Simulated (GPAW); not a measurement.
Two runs on CuBiSeO (P4/nmm).

```
Cu Bi Se O
1.0
     3.94971    0.00000    0.00000
     0.00000    3.94971    0.00000
     0.00000    0.00000    9.06750
Cu Bi Se O
2 2 2 2
Direct
  0.00000 0.00000 0.50000
  0.50000 0.50000 0.50000
  0.00000 0.50000 0.86018
  0.50000 0.00000 0.13982
  0.50000 0.00000 0.67282
  0.00000 0.50000 0.32718
  0.50000 0.50000 0.00000
  0.00000 0.00000 0.00000
```

The cell and positions are those that the Materials Project relaxed with its own functionals (PBE, PBE+U or r2SCAN), kept fixed. Spin-orbit coupling is left out unless a run names it.

The first (GPAW, G0W0 on LDA, PAW, 4×4×2 mesh, 321 bands, screening to 100 eV, Godby-Needs plasmon pole) moved the gap on the mesh from 0.13 eV to 0.76 eV.

What gap does the second give (GPAW, G0W0 on LDA, PAW, 4×4×2 mesh, 321 bands, screening to 100 eV, multipole)?

0.79 eV, that is +0.03 eV from the first. These two treatments agree here; that need not hold for other pole counts or grids.

These stock PAW sets were not made for GW; the filled d or f shell of Se lies in the frozen core, which bears on start and correction.

In the G0W0 run levels were corrected at 3 k points alone, so a gap called «on the mesh» is the least over those, and an edge elsewhere would be missed.

Wall times in the study that this comes from, which may hold more runs than are used here (GPAW, LDA, CuBiSeO, 8 atoms, k-mesh 4×4×2, cutoff 600 eV), all on 4 MPI ranks of AMD EPYC 9R45 (Zen 5), shared host:

| run | bands | screening cutoff | frequencies | wall time |
| --- | --- | --- | --- | --- |
| states at fixed density | 331 | – | – | 2 min |
| G0W0 | 321 | 100 eV | plasmon pole | 3.8 min |
| G0W0 | 321 | 100 eV | – | 7.1 min |

Each time is that of one step. Some steps read the files of earlier runs, which need not all be listed here.

[Paths, hosts, dates, memory and timing lines, banners, echoed tables and standing remarks are left out of the program output.]

[Logs are printed without paths, hosts, clocks, repeated set-up lines and the standing remarks that a program may print on its own settings, such as how far it seeks lower states.]

[Runs of the session that timed out or met a known fault of the program may be left out.]

[Hosts, paths, dates, database ids (printed as entryN), source tags and the programs' standing remarks are cut or masked in the printed files.]
